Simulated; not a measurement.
# LiF (Fm-3m): Co_Li, q = +1, part 2 of 2

One charge state (+1) of a substitutional impurity in LiF (Fm-3m), run in a cell of 54 host atoms with 1 Li taken out and 1 Co put in.

Plane-wave PAW DFT, PBEsol; relaxation and single points of a defect supercell at fixed charge in a uniform background.

So far: Starting point; Relaxation, PBEsol.

## Step 3: Single point on the relaxed structure

Level of this step: plane-wave PAW DFT, PBEsol; single point of a charged defect supercell on the structure relaxed with PBEsol; PAW set soft_1.

The relaxed structure is kept and the sampling changed to a 2×2×2 shifted mesh. This run also reports how far each state near the gap is spread, and the spin density at the nuclei.

The sampling is now a 2×2×2 shifted mesh.

File qp1_M3.point/input.yaml:

```yaml
crystal:
  checkpoint: "../qp1_M3.relax.run"
  host: checkpoint
total_charge: 1
basis:
  ecutwfc: 420
  xc_grid: 2
hamiltonian:
  xc: pbesol
  pseudopotentials: { kind: paw, paw: { folder: soft_1 }, xc_functional: pbe }
kpoints:
  mp_grid: { grid: [2, 2, 2], shift: [0.5, 0.5, 0.5] }
magnetization:
  spin_polarized: true
  initial_magnetization: 3
  spin_locking: { lock_magnetization: hard }
scf:
  occupations: { method: fermi_dirac, width: 0.01 }
  max_iter: 80
output:
  forces: true
  eigenvalues: true
  charged_corrections:
    epsilon: 2.09
    static_epsilon: 9.46
    defect_position: [0.666667, 0.666667, 0.333333]
  eigenstates: { localisation: true }
  populations: true
  efg: {}
  band_densities: [{ bands: [v1, v1] }, { bands: [c1, c1] }]
  write_density: true
  write_potential: true
  volumetric_format: npy
checkpoint:
  read: "../qp1_M3.relax.run"
  write: "../qp1_M3.point.run"
  compress: false
  write_wavefunctions: false
  write_every: 100000
```

Command:

```console
$ dft run input.yaml --threads 4 --pin off --max-ram 7536MiB --backend cpu --events-out ev --progress --plain --runs-dir out
```

Numbers of over 12 decimals in the logs are rounded to 6 here.

The program printed:

```text
[...]
Warning: at least one further symmetry operation maps every atom of the structure, as the run holds it, onto an atom to within 1.08e-5 (fractional), and is not used: to satisfy it, and what else the atoms miss by up to 2.00e-5, twice [...]
crystal.checkpoint: the structure is that of <dir>, a `relax` run, at its step 6: its result, under pbesol at a charge of 1 e; 54 atoms read, 1 with a starting moment; crystal.structure_sha256 for this input is
[...]
Crystal: 54 atoms, lattice volume = 434.138 Å³
Basis set: ecut = 420 eV, 8441 PW (Γ), exchange–correlation on 120×120×120 points (8 copies of the dense FFT grid, shifted against one another)
Bands: 197, of which v1, the nominal top of the filled ones, is band 142 counted from 1 (141 counted from 0)
Symmetry: 1 space group operations
[...]
k-points: 4 of 8 (time reversal used)
[...]
Starting moments: Σ|m| = 3 μB on 1 of 54 sites; this step starts from the density that it was given
[...]
iter 1 solved again at ethr=7.11e-7 eV; its pass at ethr=3.10e-3 eV (dr2=2.01e-3 eV) is discarded
[...]
SCF iter   9: F=-32067.708767 eV  HF=-32067.708767 eV  |F-HF|=5.35e-10  |Δ(HF+E_count)|=   1.65e-8  Δρ=3.87e-7 (↑3.27e-7 ↓3.87e-7)  dr2=1.40e-9  dr2_m=4.05e-11  M=3.000 μB ∫|m|=3.060 μB  ethr=3.53e-11  ⟨swp⟩=5.2  Hψ=8288  notcnv=0
SCF 1 converged in 9 iterations: F = -32067.708767 eV  dr2 = 1.40e-9
[...]
SCF converged after 9 iterations
Stability checked in part: among states of this total moment the steps that led to this state did not find it unstable. No probe was made; neither looks for a lower state of another moment (fixed_total_moment; see scf.lower_state_search)
Magnetization: 3.0000 μB (143.0000 up, 140.0000 down)
Absolute magnetization: 3.0567 μB (∫|ρ↑−ρ↓|, with the PAW one-centre terms)
[...]
Per-site moments (μB) at R_I (Å): [(0.000743528, 0.812005), (0.000491159, 0.804902), (-5.21315842845315e-6, 0.827028), [... 51 left out ...]
Free energy (F): -32067.708767 eV
[...]
Internal energy: -32067.708767 eV  (E = F + TS)
E sigma→0 (E₀):  -32067.708767 eV
Fermi energy:    5.088998 (↑ 6.836695, ↓ 5.088998) eV
[...]
--- Forces (eV/Å), atoms counted from 1 ---
  atom   1  Li     0.00014825     0.00019309    -0.00036700
  atom   2  F     -0.00078115    -0.00150107    -0.00011967
  [... 10 atoms left out ...]
  atom  13  Li     0.00052437     0.00003912    -0.00037987
  [... 14 atoms left out ...]
  atom  28  F      0.00071399     0.00174321    -0.00801603
  [... 3 atoms left out ...]
  atom  32  F      0.00112993    -0.00927556     0.00091190
  [... 1 atom left out ...]
  atom  34  F      0.00751677    -0.00179438    -0.00068311
  [... 2 atoms left out ...]
  atom  37  Li    -0.00005134     0.00073477    -0.00082972
  [... 6 atoms left out ...]
  atom  44  F     -0.00726216     0.00167891     0.00080970
  [... 1 atom left out ...]
  atom  46  F     -0.00101091     0.00914559    -0.00094564
  [... 2 atoms left out ...]
  atom  49  Li     0.00183347     0.00149269     0.00091660
  atom  50  F     -0.00057691    -0.00175147     0.00809233
  atom  51  Co    -0.00030689     0.00007163    -0.00012550
  [... 3 atoms left out ...]
  max |Σ_I F_I| component: 2.31e-7 eV/Å
--- PAW observables at the nuclei: V_zz in 10²¹ V/m², potentials from the cell's mean, atoms counted from 1 ---
  [... 24 lines on atoms farther from the defect left out ...]
  atom  13  Li V_zz =    +0.043771   η = 0.7663   by run symmetry: allowed
            electrostatic potential = -167.098448 V   contact ρ = 92.997654 e/Å³   contact ρ_s (e/Å³): all electrons -0.000529, valence -0.000538
  [... 28 lines on atoms farther from the defect left out ...]
  atom  28  F  V_zz =    +4.899086   η = 0.2394   by run symmetry: allowed
[...]
atom  32  F  V_zz =    +4.900792   η = 0.2414   by run symmetry: allowed
[...]
atom  34  F  V_zz =    +4.898831   η = 0.2392   by run symmetry: allowed
[...]
atom  37  Li V_zz =    +0.048257   η = 0.7885   by run symmetry: allowed
[...]
atom  44  F  V_zz =    +4.898308   η = 0.2392   by run symmetry: allowed
[...]
atom  46  F  V_zz =    +4.900552   η = 0.2414   by run symmetry: allowed
[...]
atom  49  Li V_zz =    +0.043843   η = 0.7584   by run symmetry: allowed
[...]
atom  50  F  V_zz =    +4.899385   η = 0.2394   by run symmetry: allowed
[...]
atom  51  Co V_zz =   +13.400680   η = 0.0019   by run symmetry: allowed
[...]
--- Charged-cell corrections in eV (Makov–Payne, q = +1.000 e, ε = 2.090 of the electrons, 9.460 with the ions) ---
[...]
E_corr1          = +1.314032  (monopole, q²α_M/2εL)
  F Makov-Payne    = n/a  (the rows are of the electrons' constant alone; dft place-levels tells what screens the charge)
[...]
--- Band table (eV; the first three rows and the last of 8) ---
[...]
[... further k-points left out ...]
--- Löwdin populations: 54 sites ---
  site symbol       q [e]    m [muB]
     0     Li      2.2164     0.0006
     1      F      7.7177     0.0004
  [... 10 atoms left out ...]
    12     Li      2.2214    -0.0002
  [... 14 atoms left out ...]
    27      F      7.6595     0.0547
  [... 3 atoms left out ...]
    31      F      7.6594     0.0547
  [... 1 atom left out ...]
    33      F      7.6595     0.0547
  [... 2 atoms left out ...]
    36     Li      2.2218    -0.0001
  [... 6 atoms left out ...]
    43      F      7.6595     0.0546
  [... 1 atom left out ...]
    45      F      7.6594     0.0547
  [... 2 atoms left out ...]
    48     Li      2.2214    -0.0002
    49      F      7.6595     0.0547
    50     Co     15.6911     2.6648
  [... 3 atoms left out ...]
  spilling = 0.005621 (of n_electrons = 283.000000)
--- Band densities, each state counted as filled ---
  window                                       electrons  max residual (eV)  cut levels
  bands: [v1, v1]                    1.000000 + 1.000000             5.3e-5           1
  bands: [c1, c1]                    1.000000 + 1.000000             5.2e-5           1
```

Elapsed: 92 s, on 4 threads of Arm Neoverse V1, shared host; peak memory 2.1 GiB.

The column dr2 measures how far the density is from self-consistency, as an energy; F and HF (Harris–Foulkes) agree once it is small.

Under PBEsol at a 2×2×2 shifted mesh the largest force component on this structure is 0.01 eV/Å.

From eigenstates.tsv, first k-point; energies on the run's zero. The participation number counts the atoms that a state is spread over, of 54; bands count from 0.

| spin | band | energy (eV) | occupation | participation | largest share on | share |
| --- | --- | --- | --- | --- | --- | --- |
| down | 134 | 1.321 | 1.00 | 16.9 | F12 | 0.10 |
| down | 135 | 1.322 | 1.00 | 16.6 | F2 | 0.08 |
| down | 136 | 1.407 | 1.00 | 21.8 | F6 | 0.07 |
| down | 137 | 1.408 | 1.00 | 21.6 | F6 | 0.07 |
| down | 138 | 4.849 | 1.00 | 1.3 | Co51 | 0.88 |
| down | 139 | 4.850 | 1.00 | 1.3 | Co51 | 0.88 |
| down | 140 | 5.316 | 0.00 | 1.3 | Co51 | 0.89 |
| down | 141 | 6.779 | 0.00 | 1.4 | Co51 | 0.83 |
| down | 142 | 6.780 | 0.00 | 1.4 | Co51 | 0.83 |
| down | 143 | 10.103 | 0.00 | 24.9 | Co51 | 0.13 |
| down | 144 | 11.495 | 0.00 | 47.5 | Co51 | 0.05 |
| up | 137 | 1.404 | 1.00 | 21.0 | F6 | 0.07 |
| up | 138 | 2.106 | 1.00 | 1.7 | Co51 | 0.75 |
| up | 139 | 3.297 | 1.00 | 1.4 | Co51 | 0.86 |
| up | 140 | 3.298 | 1.00 | 1.4 | Co51 | 0.86 |
| up | 141 | 3.750 | 1.00 | 2.0 | Co51 | 0.69 |
| up | 142 | 3.750 | 1.00 | 2.0 | Co51 | 0.69 |
| up | 143 | 9.907 | 0.00 | 19.3 | Co51 | 0.16 |
| up | 144 | 11.431 | 0.00 | 47.6 | Co51 | 0.05 |
| up | 145 | 11.912 | 0.00 | 47.3 | Co51 | 0.04 |
| up | 146 | 12.068 | 0.00 | 36.3 | F32 | 0.06 |
| up | 147 | 12.114 | 0.00 | 38.6 | F28 | 0.05 |

Under PBEsol at the first k-point of a 2×2×2 shifted mesh, the highest filled state is spin down, spread over 1 of 54 atoms, and the lowest empty one, 0.47 eV above it, is spin down, spread over 1 of 54 atoms.

Löwdin populations of the atoms near the centre, and their excess over far atoms of the same element, which can also hold differences between inequivalent host sites (the log counts sites from 0):

| atom | distance from the centre (Å) | electrons | excess |
| --- | --- | --- | --- |
| Co51 | 0.01 | 15.691 | - |
| F44 | 2.00 | 7.660 | -0.058 |
| F50 | 2.00 | 7.659 | -0.058 |
| F32 | 2.00 | 7.659 | -0.058 |
| F46 | 2.01 | 7.659 | -0.058 |
| F28 | 2.01 | 7.659 | -0.058 |
| F34 | 2.02 | 7.659 | -0.058 |
| Li13 | 2.90 | 2.221 | 0.004 |

The largest moments in the atoms' spheres: Co51 2.52, F32 0.05, F46 0.05, F50 0.05, F28 0.05, F34 0.05 μB.

Contact couplings A = (2/3) μ0 ge μB gN μN ρs / (2S h), for each element's most abundant magnetic isotope:

| atom | isotope | distance from the centre (Å) | contact spin density (e/Å³) | A (MHz) |
| --- | --- | --- | --- | --- |
| Co51 | 59Co | 0.01 | -3.36 | -175.5 |
| F34 | 19F | 2.02 | 0.413 | 85.8 |
| F50 | 19F | 2.00 | 0.413 | 85.8 |
| F44 | 19F | 2.00 | 0.413 | 85.8 |
| F28 | 19F | 2.01 | 0.413 | 85.8 |
| F32 | 19F | 2.00 | 0.413 | 85.8 |
| F46 | 19F | 2.01 | 0.413 | 85.8 |
| F22 | 19F | 4.48 | 0.00413 | 0.9 |
| F38 | 19F | 4.48 | 0.00413 | 0.9 |
| F2 | 19F | 4.48 | 0.00409 | 0.9 |

Spin density in the ac plane at fractional y = 0.667, through the centre, with atoms of Li and Co within 0.45 Å of it.

Values in e/Å³, 13 rows by 16 columns, each cell a mean:
```
0.0 0.0 0.0 0.0 0.0 0.0 0.0 0.0 0.0 0.0 0.0 0.0 0.0 0.0 0.0 0.0
0.0 0.0 0.0 0.0 0.0 0.0 0.0 0.0 0.0 0.0 0.0 0.0 0.0 0.0 0.0 0.0
0.0 0.0 0.0 0.0 0.0 0.0 0.0 0.0 0.0 0.0 0.0 0.0 0.0 0.0 0.0 0.0
0.0 0.0 0.0 0.0 0.0 0.0 0.0 0.0 0.0 0.0 0.0 0.0 0.0 0.0 0.0 0.0
0.0 0.0 0.0 0.0 0.0 0.0 0.0 0.0 0.0 0.0 0.0 0.0 0.0 0.0 0.0 0.0
0.0 0.0 0.0 0.0 0.0 0.0 0.0 0.0 0.0 0.0 0.0 0.0 0.0 0.0 0.0 0.0
0.0 0.0 0.0 0.0 0.0 0.0 0.0 0.0 0.0 0.0 0.0 0.0 0.0 0.0 0.0 0.0
0.0 0.0 0.0 0.0 0.0 0.0 0.0 0.0 0.0 0.4 1.1 0.3 0.0 0.0 0.0 0.0
0.0 0.0 0.0 0.0 0.0 0.0 0.0 0.0 0.0 0.5 4.7 3.0 0.2 0.0 0.0 0.0
0.0 0.0 0.0 0.0 0.0 0.0 0.0 0.0 0.0 0.0 0.5 1.0 0.2 0.0 0.0 0.0
0.0 0.0 0.0 0.0 0.0 0.0 0.0 0.0 0.0 0.0 0.0 0.0 0.0 0.0 0.0 0.0
0.0 0.0 0.0 0.0 0.0 0.0 0.0 0.0 0.0 0.0 0.0 0.0 0.0 0.0 0.0 0.0
0.0 0.0 0.0 0.0 0.0 0.0 0.0 0.0 0.0 0.0 0.0 0.0 0.0 0.0 0.0 0.0
```
Columns run along a (8.5 Å), rows up along c (8.5 Å). Atoms in or near the plane, at fractional coordinates: Li at (0.01, 0.99), Li at (0.01, 0.33), Li at (0.00, 0.67), Li at (0.33, 0.00), Li at (0.32, 0.33), Li at (0.32, 0.68), Li at (0.67, 0.99), Co at (0.67, 0.33), Li at (0.67, 0.68).

Valence density in the ac plane at fractional y = 0.667, through the centre, with atoms of Li and Co within 0.45 Å of it. It is the smooth field of the valence electrons, not physical close to the nuclei.

Ten steps, logarithmic in the rise over the least value, from '0' (0 e/Å³) to '9' (36 e/Å³), each cell a mean:
```
651000035400000464000003
220000001100000022000000
000000000000000000000000
000000000000000000000000
000000000000000000000000
000000010000000100000000
300000354000002541000024
630000266300001564000025
540000035300000354000003
110000001000000001000000
000000000000000000000000
000000000000000000000000
000000000000001100000000
000000000000013421000000
410000243000025874100014
640000366200015997300015
541000145300003797410002
120000002100001355310000
000000000000000012100000
000000000000000000000000
000000000000000000000000
000000000000000000000000
300000243000001320000013
630000256300002563000015
```
Columns run along a (8.5 Å), rows up along c (8.5 Å). Atoms in or near the plane, at fractional coordinates: Li at (0.01, 0.99), Li at (0.01, 0.33), Li at (0.00, 0.67), Li at (0.33, 0.00), Li at (0.32, 0.33), Li at (0.32, 0.68), Li at (0.67, 0.99), Co at (0.67, 0.33), Li at (0.67, 0.68).

Electrostatic potential energy in the ac plane at fractional y = 0.667, through the centre, with atoms of Li and Co within 0.45 Å of it. With pseudopotentials it is smooth inside the atoms' cores, unlike the true potential.

Ten even steps from '_' (-34 eV) to '@' (8 eV), each cell a mean:
```
__::**@@@@@@%%==..--##@@@@@@##--..--##@@@@@@%%==
++==##@@@@@@@@%%**++%%@@@@@@@@##++++##@@@@@@@@%%
%%%%%%@@@@@@@@@@@@%%@@@@@@@@@@@@%%%%%%@@@@@@@@@@
@@@@@@@@@@@@@@@@@@@@@@@@@@@@@@@@@@@@@@@@@@@@@@@@
@@@@@@@@@@@@@@@@@@@@@@@@@@@@@@@@@@@@@@@@@@@@@@@@
%%@@@@@@@@%%****%%@@@@@@@@@@##**##@@@@@@@@@@####
==##@@@@@@%%==::--##@@@@@@%%++::--**@@@@@@%%++::
__==%%@@@@%%++..__==%%@@@@@@**..__--%%@@@@@@**..
..--##@@@@@@%%==::==%%@@@@@@%%++::--##@@@@@@%%==
**++##@@@@@@@@%%****%%@@@@@@@@%%##**%%@@@@@@@@%%
@@%%@@@@@@@@@@@@@@@@@@@@@@@@@@@@@@@@@@@@@@@@@@@@
@@@@@@@@@@@@@@@@@@@@@@@@@@@@@@@@@@@@@@@@@@@@@@@@
@@@@@@@@@@@@@@@@@@@@@@@@@@%%####%%@@@@@@@@@@@@@@
%%@@@@@@@@%%####%%@@@@@@%%**::..==##@@@@@@@@%%##
--##@@@@@@%%==::==%%@@@@%%++______::##@@@@@@**--
__--##@@@@%%==__..++%%@@@@**________==%%@@@@**::
..::**@@@@@@##--..==%%@@@@%%--______..##@@@@%%++
**++##@@@@@@@@##++**%%@@@@@@%%--____::##@@@@@@%%
@@%%@@@@@@@@@@@@@@%%@@@@@@@@@@%%**++**%%@@@@@@@@
@@@@@@@@@@@@@@@@@@@@@@@@@@@@@@@@@@@@%%@@@@@@@@@@
@@@@@@@@@@@@@@@@@@@@@@@@@@@@@@@@@@@@@@@@@@@@@@@@
%%@@@@@@@@@@####%%@@@@@@@@@@%%##%%@@@@@@@@@@%%##
==##@@@@@@%%++--==##@@@@@@%%++--++%%@@@@@@@@**==
__==%%@@@@@@++..__==%%@@@@@@++....++%%@@@@@@**::
```
Columns run along a (8.5 Å; values clipped at the 3rd and 97th percentile), rows up along c (8.5 Å). Atoms in or near the plane, at fractional coordinates: Li at (0.01, 0.99), Li at (0.01, 0.33), Li at (0.00, 0.67), Li at (0.33, 0.00), Li at (0.32, 0.33), Li at (0.32, 0.68), Li at (0.67, 0.99), Co at (0.67, 0.33), Li at (0.67, 0.68).

From the caveats of place-levels on the PBEsol run of this state at a 2×2×2 shifted mesh, each cut to its opening words:

- charge +1 (3 μB): its alignment with the host at atomic sites is doubtful: the cell is too small to show whether the defect's potential has decayed: take a larger one

## Step 4: Outcome

| Quantity | Value |
| --- | --- |
| charge | +1 |
| total moment | 3.00 μB, locked in the input |
| energy gained in the first finished relaxation of this state as set up | 0.64 eV, from the randomly displaced start |
| largest displacement from the ideal sites | 0.08 Å |
| neighbours of Co51 | F 2.01, F 2.01, F 2.01, F 2.01, F 2.01, F 2.01 Å |
| correction by place-levels, image charge and alignment (PBEsol) | 0.72 eV |
| move of Co51 off its site | 0.00 Å |
| highest filled state at the first k-point | spin down, spread over 1 of 54 atoms |
| lowest empty state at the first k-point | 0.47 eV above it, spin down, spread over 1 of 54 atoms |
| largest moment in an atom's sphere | 2.52 μB on Co51 |
| largest contact hyperfine coupling | -176 MHz (59Co, Co51) |

What this shows: At charge +1 the cell relaxes by 0.64 eV from its start (a figure that depends in part on that start) in its first finished relaxation; after the last one (PBEsol) atoms stand up to 0.08 Å from the ideal sites; at the first k-point the highest filled state is spread over 1 of 54 atoms and the lowest empty one lies 0.47 eV above it. place-levels (PBEsol) holds charge +1 at 3 μB (lowest) and 1 μB (0.50 eV over the lowest), and puts (+2/+1) at 1.93 eV and (+1/0) at 4.78 eV above the valence top, with a gap of 9.06 eV. The energy fell by 0.644 eV from the randomly displaced start; against the sites as typed, Li39 ends farthest off, by 0.08 Å, once the mean shift is taken out. Against a neutral run at the same places, place-levels reads the difference in charge as narrow (0.81 Å where it is widest against the cell, wide from 1.20 Å); the carrier so read can be that of either run. Limits: the images are only 8.5 Å apart; PBEsol makes the gap too small and tends to spread out bound carriers.

[Logs are printed without paths, hosts, clocks, repeated set-up lines and the standing remarks that a program may print on its own settings, such as how far it seeks lower states.]

[Hosts, paths, dates, database ids (printed as entryN), source tags and the programs' standing remarks are cut or masked in the printed files.]

[A defect's name tells the site on which it was built; relaxed atoms can leave that site.]

[For some hosts the program warned that the k-mesh of the response run may be too coarse for force constants and the static dielectric constant; such warnings are not shown here.]
